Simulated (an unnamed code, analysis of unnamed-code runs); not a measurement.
**Charge state −1 of Cd_Zn in Li2ZnCl4 (Fd-3m)**

How does the lattice of Li2ZnCl4 (Fd-3m) respond to Cd_Zn at charge −1, and which states lie at the filling edge? The model is a cell of 56 host atoms with 1 Zn taken out and 1 Cd put in.

Main program and level: unnamed code; plane-wave PAW DFT, PBEsol; relaxation and single points of a defect supercell at fixed charge in a uniform background.

**1. The structure**

The cell holds 56 atoms: 16 Li, 7 Zn, 1 Cd and 32 Cl. Cell: a = 10.232 Å, b = 10.232 Å, c = 10.232 Å, α = 90.0°, β = 90.0°, γ = 90.0°. It derives from Li2ZnCl4 (space group Fd-3m). Nearest the centre at fractional (0.250, 0.250, 0.250): Cd21 at 0.00 Å, Cl33 at 2.28 Å, Cl49 at 2.28 Å, Cl25 at 2.28 Å, Cl53 at 2.28 Å, Li11 at 4.24 Å, Li6 at 4.24 Å, Li15 at 4.24 Å. The cell carries charge −1.

Screening for the image-charge correction: ε∞ = 3.24, ε0 = 8.04, from a response run on this crystal (DFPT, PBEsol) at that run's own cell.

The cell's shortest repeat is 10.2 Å.

Spin is on, and the cell's moment is fixed at 1 μB.

**2. Relaxation, PBEsol**

Random displacements of about 0.05 Å break the site symmetry at the start, so that the relaxation can reach a distorted minimum if there is one. Forces are taken at the zone centre alone. The cell holds 1 electron more than the neutral one, with a uniform background that keeps it neutral on the whole. The electron count is odd, so at least one spin is unpaired; this run locks the moment at 1 μB.

qm1_M1.relax_smeared/input.yaml

```yaml
crystal:
  lattice:
    - [10.23227833, 0.0, 0.0]
    - [0.0, 10.23227833, 0.0]
    - [0.0, 0.0, 10.23227833]
  atoms:
    - { symbol: Li, position: [0.375, 0.375, 0.625] }
    - { symbol: Li, position: [0.375, 0.875, 0.125] }
    - { symbol: Li, position: [0.875, 0.375, 0.125] }
    - { symbol: Li, position: [0.875, 0.875, 0.625] }
    - { symbol: Li, position: [0.375, 0.125, 0.875] }
    - { symbol: Li, position: [0.375, 0.625, 0.375] }
    - { symbol: Li, position: [0.875, 0.125, 0.375] }
    - { symbol: Li, position: [0.875, 0.625, 0.875] }
    - { symbol: Li, position: [0.125, 0.125, 0.625] }
    - { symbol: Li, position: [0.125, 0.625, 0.125] }
    - { symbol: Li, position: [0.625, 0.125, 0.125] }
    - { symbol: Li, position: [0.625, 0.625, 0.625] }
    - { symbol: Li, position: [0.125, 0.375, 0.875] }
    - { symbol: Li, position: [0.125, 0.875, 0.375] }
    - { symbol: Li, position: [0.625, 0.375, 0.375] }
    - { symbol: Li, position: [0.625, 0.875, 0.875] }
    - { symbol: Zn, position: [0.0, 0.0, 0.0] }
    - { symbol: Zn, position: [0.0, 0.5, 0.5] }
    - { symbol: Zn, position: [0.5, 0.0, 0.5] }
    - { symbol: Zn, position: [0.5, 0.5, 0.0] }
    - { symbol: Cd, position: [0.25, 0.25, 0.25] }
    - { symbol: Zn, position: [0.25, 0.75, 0.75] }
    - { symbol: Zn, position: [0.75, 0.25, 0.75] }
    - { symbol: Zn, position: [0.75, 0.75, 0.25] }
    - { symbol: Cl, position: [0.37837204, 0.12162796, 0.12162796] }
    - { symbol: Cl, position: [0.37837204, 0.62162796, 0.62162796] }
    - { symbol: Cl, position: [0.87837204, 0.12162796, 0.62162796] }
    - { symbol: Cl, position: [0.87837204, 0.62162796, 0.12162796] }
    - { symbol: Cl, position: [0.37162796, 0.37162796, 0.87162796] }
    - { symbol: Cl, position: [0.37162796, 0.87162796, 0.37162796] }
    - { symbol: Cl, position: [0.87162796, 0.37162796, 0.37162796] }
    - { symbol: Cl, position: [0.87162796, 0.87162796, 0.87162796] }
    - { symbol: Cl, position: [0.37837204, 0.37837204, 0.37837204] }
    - { symbol: Cl, position: [0.37837204, 0.87837204, 0.87837204] }
    - { symbol: Cl, position: [0.87837204, 0.37837204, 0.87837204] }
    - { symbol: Cl, position: [0.87837204, 0.87837204, 0.37837204] }
    - { symbol: Cl, position: [0.37162796, 0.12837204, 0.62837204] }
    - { symbol: Cl, position: [0.37162796, 0.62837204, 0.12837204] }
    - { symbol: Cl, position: [0.87162796, 0.12837204, 0.12837204] }
    - { symbol: Cl, position: [0.87162796, 0.62837204, 0.62837204] }
    - { symbol: Cl, position: [0.12837204, 0.37162796, 0.62837204] }
    - { symbol: Cl, position: [0.12837204, 0.87162796, 0.12837204] }
    - { symbol: Cl, position: [0.62837204, 0.37162796, 0.12837204] }
    - { symbol: Cl, position: [0.62837204, 0.87162796, 0.62837204] }
    - { symbol: Cl, position: [0.12837204, 0.12837204, 0.87162796] }
    - { symbol: Cl, position: [0.12837204, 0.62837204, 0.37162796] }
    - { symbol: Cl, position: [0.62837204, 0.12837204, 0.37162796] }
    - { symbol: Cl, position: [0.62837204, 0.62837204, 0.87162796] }
    - { symbol: Cl, position: [0.12162796, 0.37837204, 0.12162796] }
    - { symbol: Cl, position: [0.12162796, 0.87837204, 0.62162796] }
    - { symbol: Cl, position: [0.62162796, 0.37837204, 0.62162796] }
    - { symbol: Cl, position: [0.62162796, 0.87837204, 0.12162796] }
    - { symbol: Cl, position: [0.12162796, 0.12162796, 0.37837204] }
    - { symbol: Cl, position: [0.12162796, 0.62162796, 0.87837204] }
    - { symbol: Cl, position: [0.62162796, 0.12162796, 0.87837204] }
    - { symbol: Cl, position: [0.62162796, 0.62162796, 0.37837204] }
  host:
    repeats: [1, 1, 1]
    atoms:
      - { symbol: Li, position: [0.375, 0.375, 0.625] }
      - { symbol: Li, position: [0.375, 0.875, 0.125] }
      # ... 54 more atoms of the perfect host
total_charge: -1
basis:
  ecutwfc: 420
  xc_grid: 2
hamiltonian:
  xc: pbesol
  pseudopotentials: { kind: paw, paw: { folder: soft_1 }, xc_functional: pbe }
kpoints:
  mp_grid: { grid: [1, 1, 1] }
magnetization:
  spin_polarized: true
  initial_magnetization: 1
  spin_locking: { lock_magnetization: hard }
scf:
  occupations: { method: fermi_dirac, width: 0.01 }
  max_iter: 80
output:
  forces: true
  charged_corrections:
    epsilon: 3.24
    static_epsilon: 8.04
    defect_position: [0.25, 0.25, 0.25]
relax:
  f_tol: 0.01
  max_steps: 80
  random_displacement: { amplitude: 0.05, seed: 2841 }
checkpoint:
  write: "../qm1_M1.relax_smeared.run"
  compress: false
  write_wavefunctions: true
  write_every: 100000
```

Launch:

```console
$ dft run input.yaml --threads 4 --pin off --max-ram 7536MiB --backend cpu --events-out ev --progress --plain --runs-dir out
```

Numbers of over 12 decimals in the logs are rounded to 6 here.

Log:

```text
[... repeated set-up lines and file paths are left out, and long positions are rounded to six places ...]
Engine: dft, aarch64-unknown-linux-gnu
Pseudopotentials: kind: paw
Pseudopotential: Li, paw, valence charge 3, recommended cutoff 420 eV (normal), soft_1/Li.paw
Pseudopotential: Zn, paw, valence charge 12, recommended cutoff 420 eV (normal), soft_1/Zn.paw
Pseudopotential: Cd, paw, valence charge 20, recommended cutoff 420 eV (normal), soft_1/Cd.paw
Pseudopotential: Cl, paw, valence charge 7, recommended cutoff 420 eV (normal), soft_1/Cl.paw
Functional definition: PBEsol
  exchange = pbesol_x
  correlation = pbesol_c
Crystal: 56 atoms, lattice volume = 1071.315 Å³
Basis set: ecut = 420 eV, 20863 PW (Γ), exchange–correlation on 144×144×144 points (8 copies of the dense FFT grid, shifted against one another)
Bands: 245, of which v1, the nominal top of the filled ones, is band 189 counted from 1 (188 counted from 0)
Symmetry: 1 space group operations
k-points: 1
Non-local potential: Li, projectors of the file, l = 0: 3, l = 1: 2, l = 2: 1
Non-local potential: Zn, projectors of the file, l = 0: 2, l = 1: 2, l = 2: 3, l = 3: 1
Non-local potential: Cd, projectors of the file, l = 0: 3, l = 1: 2, l = 2: 2, l = 3: 1
Non-local potential: Cl, projectors of the file, l = 0: 2, l = 1: 2, l = 2: 1
PAW form: soft (Blöchl's): semilocal exchange-correlation on the pseudo side does not see the compensation charge
PAW frozen core: Zn, regenerated for the run's functional, and the local potential with it (the file was generated under x = pbe(κ = 0.804, μ = 0.219515), c = pbe(β = 0.066725))
PAW frozen core: Cd, regenerated for the run's functional, and the local potential with it (the file was generated under x = pbe(κ = 0.804, μ = 0.219515), c = pbe(β = 0.066725))
PAW frozen core: Cl, regenerated for the run's functional, and the local potential with it (the file was generated under x = pbe(κ = 0.804, μ = 0.219515), c = pbe(β = 0.066725))
PAW one-centre angular grid: Li, 110 points (default); XC on 64 Gauss nodes
PAW one-centre angular grid: Zn, 590 points (default); XC on 64 Gauss nodes
PAW one-centre angular grid: Cd, 590 points (default); XC on 64 Gauss nodes
PAW one-centre angular grid: Cl, 110 points (default); XC on 64 Gauss nodes
Initial density: superposition of atomic densities (chi_scale 0.1, normalization cell, long waves kept (reshape's long-wave potential 0.27 eV rms))
Starting moments: Σ|m| = 1 μB on 56 of 56 sites
Initial wavefunctions: pseudopotential atomic-orbital guess
Functional: x = pbesol(κ = 0.804, μ = 0.123457), c = pbesol(β = 0.046)
SCF iter   1: F=—  HF=-68439.209947 eV  |F-HF|=—  |Δ(HF+E_count)|=         —  Δρ=3.97e-2 (↑3.85e-2 ↓3.97e-2)  dr2=4.87e1  dr2_m=2.55e-2  M=1.000 μB ∫|m|=1.005 μB  β_m=0.30  ethr=3.10e-3  ⟨swp⟩=8.0  Hψ=2582  notcnv=0  defer=80
preconditioner: auto → Resta (q_TF=auto, 2.292 Å⁻¹)  ε∞=3.3  [insulator: Δε(μ)=0.172 eV  Ē_g=13.653 eV  σ=0.010 eV  W_gap=1.00  n_scr=202 (ndim 8)  ℏωp=20.8 eV  f_vac=0.000  D(μ)=0.04/eV (n_scr^D=0)  ε∞_Penn≈3.3]
spin=Collinear: Resta preconditioning applied to the charge; magnetization (m = ρ↑ − ρ↓) channel mixes plain (no charge-response kernel on spin).
SCF iter   2: F=—  HF=-68425.792156 eV  |F-HF|=—  |Δ(HF+E_count)|=    1.34e1  Δρ=1.84e-2 (↑1.72e-2 ↓1.84e-2)  dr2=1.20e1  dr2_m=9.44e-3  M=1.000 μB ∫|m|=1.012 μB  β_m=0.41  ethr=3.10e-3  ⟨swp⟩=3.0  Hψ=970  notcnv=0  defer=98
SCF iter   3: F=—  HF=-68421.851229 eV  |F-HF|=—  |Δ(HF+E_count)|=    3.94e0  Δρ=4.70e-3 (↑4.21e-3 ↓4.70e-3)  dr2=1.04e0  dr2_m=2.36e-3  M=1.000 μB ∫|m|=1.046 μB  β_m=0.54  ethr=3.10e-3  ⟨swp⟩=3.5  Hψ=881  notcnv=0  defer=98
SCF iter   4: F=—  HF=-68421.735073 eV  |F-HF|=—  |Δ(HF+E_count)|=   1.16e-1  Δρ=2.04e-3 (↑2.04e-3 ↓1.91e-3)  dr2=1.59e-1  dr2_m=5.56e-4  M=1.000 μB ∫|m|=1.059 μB  β_m=0.75  ethr=2.76e-4  ⟨swp⟩=4.0  Hψ=978  notcnv=0  defer=96
SCF iter   5: F=—  HF=-68421.826246 eV  |F-HF|=—  |Δ(HF+E_count)|=   9.12e-2  Δρ=1.24e-3 (↑1.24e-3 ↓1.18e-3)  dr2=4.30e-2  dr2_m=1.36e-4  M=1.000 μB ∫|m|=1.074 μB  β_m=0.71  ethr=4.23e-5  ⟨swp⟩=3.5  Hψ=805  notcnv=0  defer=96
SCF iter   6: F=—  HF=-68421.818290 eV  |F-HF|=—  |Δ(HF+E_count)|=   7.96e-3  Δρ=5.84e-4 (↑5.84e-4 ↓5.30e-4)  dr2=9.81e-3  dr2_m=8.15e-5  M=1.000 μB ∫|m|=1.076 μB  β_m=0.59  ethr=1.14e-5  ⟨swp⟩=3.0  Hψ=890  notcnv=0  defer=96
SCF iter   7: F=—  HF=-68421.815285 eV  |F-HF|=—  |Δ(HF+E_count)|=   3.00e-3  Δρ=1.26e-4 (↑1.26e-4 ↓1.10e-4)  dr2=5.78e-4  dr2_m=4.72e-6  M=1.000 μB ∫|m|=1.076 μB  β_m=0.76  ethr=2.60e-6  ⟨swp⟩=2.5  Hψ=687  notcnv=0  defer=96
SCF iter   8: F=—  HF=-68421.817101 eV  |F-HF|=—  |Δ(HF+E_count)|=   1.82e-3  Δρ=7.48e-5 (↑7.48e-5 ↓7.47e-5)  dr2=1.60e-4  dr2_m=2.24e-7  M=1.000 μB ∫|m|=1.077 μB  β_m=0.88  ethr=1.53e-7  ⟨swp⟩=2.0  Hψ=832  notcnv=0  defer=96
SCF iter   9: F=—  HF=-68421.817172 eV  |F-HF|=—  |Δ(HF+E_count)|=   7.08e-5  Δρ=2.14e-5 (↑2.14e-5 ↓1.95e-5)  dr2=1.36e-5  dr2_m=8.23e-8  M=1.000 μB ∫|m|=1.077 μB  β_m=0.82  ethr=4.24e-8  ⟨swp⟩=2.0  Hψ=667  notcnv=0  defer=96
SCF iter  10: F=—  HF=-68421.817176 eV  |F-HF|=—  |Δ(HF+E_count)|=   3.38e-6  Δρ=4.92e-6 (↑4.92e-6 ↓4.58e-6)  dr2=8.08e-7  dr2_m=9.63e-9  M=1.000 μB ∫|m|=1.077 μB  β_m=0.87  ethr=6.63e-10  ⟨swp⟩=4.0  Hψ=1475  notcnv=0
SCF iter  11: F=-68421.817176 eV  HF=-68421.817176 eV  |F-HF|=4.05e-7  |Δ(HF+E_count)|=   8.84e-7  Δρ=3.78e-6 (↑3.78e-6 ↓3.74e-6)  dr2=3.50e-7  dr2_m=1.26e-9  M=1.000 μB ∫|m|=1.077 μB  ethr=2.14e-10  ⟨swp⟩=4.0  Hψ=1216  notcnv=0
SCF 1 converged in 11 iterations: F = -68421.817176 eV  dr2 = 3.50e-7
  greatest PAW one-centre occupation: 1.000 electrons in one spin orbital (limit 2), on the Cd atom at site 20 (counted from 0), in its partial waves of l = 0
relax step   1: F+E_penalty+E_count = -68421.81717609 eV  Δ(F+E_penalty+E_count) = +0.000e0 eV  max|allowed force component| = 1.979e0 eV/Å  Δτ_max = 0.0000 Å  (11 SCF iters, dr2 threshold 2.50e-6 eV, accepted)
[... the SCF cycles and remarks between the steps are left out from here to the last step ...]
relax step   2: F+E_penalty+E_count = -68422.78309141 eV  Δ(F+E_penalty+E_count) = -9.659e-1 eV  max|allowed force component| = 4.519e-1 eV/Å  Δτ_max = 0.1947 Å  (6 SCF iters, dr2 threshold 1.00e-4 eV, accepted)
relax step   3: F+E_penalty+E_count = -68422.93737692 eV  Δ(F+E_penalty+E_count) = -1.543e-1 eV  max|allowed force component| = 1.003e-1 eV/Å  Δτ_max = 0.0699 Å  (7 SCF iters, dr2 threshold 1.28e-5 eV, accepted)
relax step   4: F+E_penalty+E_count = -68422.97049303 eV  Δ(F+E_penalty+E_count) = -3.312e-2 eV  max|allowed force component| = 4.429e-2 eV/Å  Δτ_max = 0.0432 Å  (9 SCF iters, dr2 threshold 6.29e-7 eV, accepted)
relax step   5: F+E_penalty+E_count = -68422.94975690 eV  Δ(F+E_penalty+E_count) = +2.074e-2 eV  max|allowed force component| = 9.359e-2 eV/Å  Δτ_max = 0.0684 Å  (10 SCF iters, dr2 threshold 1.23e-7 eV, rejected (line search))
relax step   6: F+E_penalty+E_count = -68422.97951689 eV  Δ(F+E_penalty+E_count) = -9.024e-3 eV  max|allowed force component| = 2.289e-2 eV/Å  Δτ_max = 0.0228 Å  (9 SCF iters, accepted)
relax step   7: F+E_penalty+E_count = -68422.98104087 eV  Δ(F+E_penalty+E_count) = -1.524e-3 eV  max|allowed force component| = 3.318e-3 eV/Å  Δτ_max = 0.0102 Å  (8 SCF iters, dr2 threshold 1.02e-7 eV, accepted)
iter 1 solved again at ethr=1.88e-12 eV; its pass at ethr=3.10e-3 eV (dr2=7.10e-9 eV) is discarded
SCF iter   1: F=—  HF=-68422.981041 eV  |F-HF|=—  |Δ(HF+E_count)|=         —  Δρ=4.72e-7 (↑4.72e-7 ↓3.97e-7)  dr2=7.02e-9  dr2_m=3.64e-10  M=1.000 μB ∫|m|=1.071 μB  β_m=0.30  ethr=1.88e-12  ⟨swp⟩=2.0  Hψ=1736  notcnv=0  defer=95
SCF iter   2: F=-68422.981041 eV  HF=-68422.981041 eV  |F-HF|=8.00e-10  |Δ(HF+E_count)|=  3.93e-10  Δρ=3.28e-7 (↑3.28e-7 ↓2.81e-7)  dr2=3.21e-9  dr2_m=2.08e-10  M=1.000 μB ∫|m|=1.071 μB  ethr=1.86e-12  ⟨swp⟩=2.0  Hψ=875  notcnv=0
SCF 8 converged in 2 iterations: F = -68422.981041 eV  dr2 = 3.21e-9
relax step   8: F+E_penalty+E_count = -68422.98104087 eV  Δ(F+E_penalty+E_count) = -1.630e-9 eV  max|allowed force component| = 3.319e-3 eV/Å  Δτ_max = 0.0000 Å  (2 SCF iters, accepted)
NSCF: frozen V_eff on 1 k-points
the band table was solved once a step of the walk had ended and its energy, with any forces and stress, was formed, with the checks that follow a solve (2516 applications of the Hamiltonian). They found nothing against the state; [...]
SCF converged after 2 iterations
Magnetization: 1.0000 μB (189.0000 up, 188.0000 down)
Absolute magnetization: 1.0804 μB (∫|ρ↑−ρ↓|, with the PAW one-centre terms)
Spin contamination: 0.0007 ħ² per cell (⟨S²⟩ above its minimum at these occupations)
Per-site moments (μB) at R_I (Å): [(0.00200425, 0.987618), (0.00200383, 0.987639), (0.00200477, 0.987538), [... 53 left out ...]
Free energy (F): -68422.981041 eV
Harris-Foulkes:  -68422.981041 eV  (|F-HF|=8.00e-10)
Internal energy: -68422.981041 eV  (E = F + TS)
E sigma→0 (E₀):  -68422.981041 eV
Entropy (-TS):   -0.000000 eV (-0.000 meV/atom)
Fermi energy:    6.279049 (↑ 6.355009, ↓ 4.356688) eV
--- Per-component energies (eV) ---
  E_band       = -2598.505349
  E_kinetic    = 6643.442749
  E_local      = -30091.687245  (includes V_loc(G=0)·N_el)
  E_nonlocal   = 6595.915875
  E_hartree    = 11304.064636
  E_xc         = -4259.373056
  E_vxc        = -4470.584424  (∫ρ·V_xc dr)
  E_paw        = -37960.171831  (= ΣΔE_a)
  E_vpaw       = -3883.727788  (= ΣTr[D̂ρ^β])
  E_aug_tail   = 0.006122  (compensation charges beyond the density's cutoff)
  E_ewald      = -20663.611572
  E_core_change = 8.433282  (= ΣΔE_core)
  E_smearing   = -0.000000  (= −TS)
  E_closure    = -0.000000  (closes the sum)
  E_deformation_potential = -10.917339  (in the stress; not in F)
  Σ components = -68422.981041   (vs F -68422.981041, Δ=0.00e0)
--- Forces (eV/Å), atoms counted from 1 ---
  atom   1  Li    -0.00007114    -0.00005896    -0.00037641
  atom   2  Li    -0.00010712     0.00065414     0.00035231
  [... 4 atoms left out ...]
  atom   7  Li     0.00039111     0.00043118    -0.00010264
  [... 6 atoms left out ...]
  atom  14  Li     0.00050878     0.00049156    -0.00013317
  atom  15  Li    -0.00040776    -0.00055078    -0.00057832
  [... 5 atoms left out ...]
  atom  21  Cd    -0.00015533    -0.00016296     0.00000231
  [... 3 atoms left out ...]
  atom  25  Cl     0.00122531    -0.00112758    -0.00092378
  [... 7 atoms left out ...]
  atom  33  Cl     0.00153400     0.00111703     0.00152750
  [... 15 atoms left out ...]
  atom  49  Cl    -0.00093318     0.00123243    -0.00144360
  [... 3 atoms left out ...]
  atom  53  Cl    -0.00067245    -0.00087850     0.00141301
  [... 3 atoms left out ...]
  max |Σ_I F_I| component: 5.85e-6 eV/Å
--- Charged-cell corrections in eV (Makov–Payne, q = -1.000 e, ε = 8.040) ---
  F (periodic)     = -68422.981041  (uncorrected; the corrections below are reported, never added to it)
  E_corr1          = +0.248312  (monopole, q²α_M/2εL)
  F Makov-Payne    = -68422.732729  (F + E_corr1; no measured alignment; for a localised charge, not one spread in a band: unchecked)
  no potential alignment in this run, which stands beside a crystal: run the host's input off dft write-host-input, and read the two finished runs by dft place-levels (neither reads a slab, a wire or a sheet, whose cell leaves a vacuum)
--- Band table (eV) ---
  k-point 0 ↑: bands = ["-97.1943", "-58.2988", "-58.2987", "-58.2987", [... 237 left out ...] "12.0672", "12.0672", "12.1255", "12.2694"]
  k-point 0 ↓: bands = ["-97.1840", "-58.2804", "-58.2804", "-58.2803", [... 237 left out ...] "12.0911", "12.0911", "12.1416", "12.2883"]
--- Relaxed structure (8 steps of the walk, 7 accepted, 0 SCFs on fresh bases) ---
  F+E_penalty+E_count = -68422.98104087 eV   max|allowed force component| = 3.319e-3 eV/Å
  atoms:
    - { symbol: Li, position: [0.378472, 0.378679, 0.627094] }
    - { symbol: Li, position: [0.378485, 0.873111, 0.121524] }
    [... 4 atoms left out ...]
    - { symbol: Li, position: [0.872936, 0.121531, 0.378682] }
    [... 6 atoms left out ...]
    - { symbol: Li, position: [0.121321, 0.873148, 0.378689] }
    - { symbol: Li, position: [0.626884, 0.378710, 0.378731] }
    [... 5 atoms left out ...]
    - { symbol: Cd, position: [0.249961, 0.250080, 0.250134] }
    [... 3 atoms left out ...]
    - { symbol: Cl, position: [0.393919, 0.106083, 0.106092] }
    [... 7 atoms left out ...]
    - { symbol: Cl, position: [0.393908, 0.394133, 0.394129] }
    [... 15 atoms left out ...]
    - { symbol: Cl, position: [0.105923, 0.394089, 0.106169] }
    [... 3 atoms left out ...]
    - { symbol: Cl, position: [0.105894, 0.106108, 0.394108] }
    [... 3 atoms left out ...]
```

It took 99 s on 4 threads of Arm Neoverse V1, shared host; peak memory 1.8 GiB.

Relaxation path:

| step | energy less that of the first step (eV) | largest force component (eV/Å) |
| --- | --- | --- |
| 1 | 0.0000 | 1.9790 |
| 2 | -0.9659 | 0.4519 |
| 3 | -1.1202 | 0.1003 |
| 4 | -1.1533 | 0.0443 |
| 5 | -1.1326 | 0.0936 |
| 6 | -1.1623 | 0.0229 |
| 7 | -1.1639 | 0.0033 |
| 8 | -1.1639 | 0.0033 |

Relaxation step 5 was tried and not accepted.

The atoms that moved most (Å, from the sites as typed, ahead of the random displacement):

| atom | dx | dy | dz | length |
| --- | --- | --- | --- | --- |
| Cl25 | 0.160 | -0.160 | -0.160 | 0.277 |
| Cl33 | 0.160 | 0.160 | 0.160 | 0.277 |
| Cl53 | -0.160 | -0.160 | 0.160 | 0.277 |
| Cl49 | -0.160 | 0.160 | -0.159 | 0.277 |
| Li15 | 0.020 | 0.037 | 0.037 | 0.056 |
| Li2 | 0.036 | -0.020 | -0.037 | 0.056 |
| Li6 | 0.037 | 0.020 | 0.037 | 0.056 |
| Li5 | 0.037 | -0.037 | -0.020 | 0.056 |

The largest force component ends at 0.0033 eV/Å, within the tolerance of 0.01 eV/Å. The energy fell by 1.16 eV, counted from the randomly displaced start.

Neighbours of Cd21 at the end:

| atom | distance (Å) |
| --- | --- |
| Cl33 | 2.552 |
| Cl25 | 2.552 |
| Cl49 | 2.552 |
| Cl53 | 2.552 |
| Cl47 | 4.244 |
| Cl43 | 4.245 |
| Cl37 | 4.245 |
| Cl30 | 4.245 |
| Cl29 | 4.245 |
| Cl42 | 4.245 |
| Cl38 | 4.245 |
| Cl45 | 4.245 |
| Cl41 | 4.245 |
| Cl39 | 4.245 |
| Cl31 | 4.246 |
| Cl46 | 4.246 |

(Part 1 of 2 ends here.)

[Logs are printed without paths, hosts, clocks, repeated set-up lines and the standing remarks that a program may print on its own settings, such as how far it seeks lower states.]

[Hosts, paths, dates, database ids (printed as entryN), source tags and the programs' standing remarks are cut or masked in the printed files.]

[A defect's name tells the site on which it was built; relaxed atoms can leave that site.]

[For some hosts the program warned that the k-mesh of the response run may be too coarse for force constants and the static dielectric constant; such warnings are not shown here.]
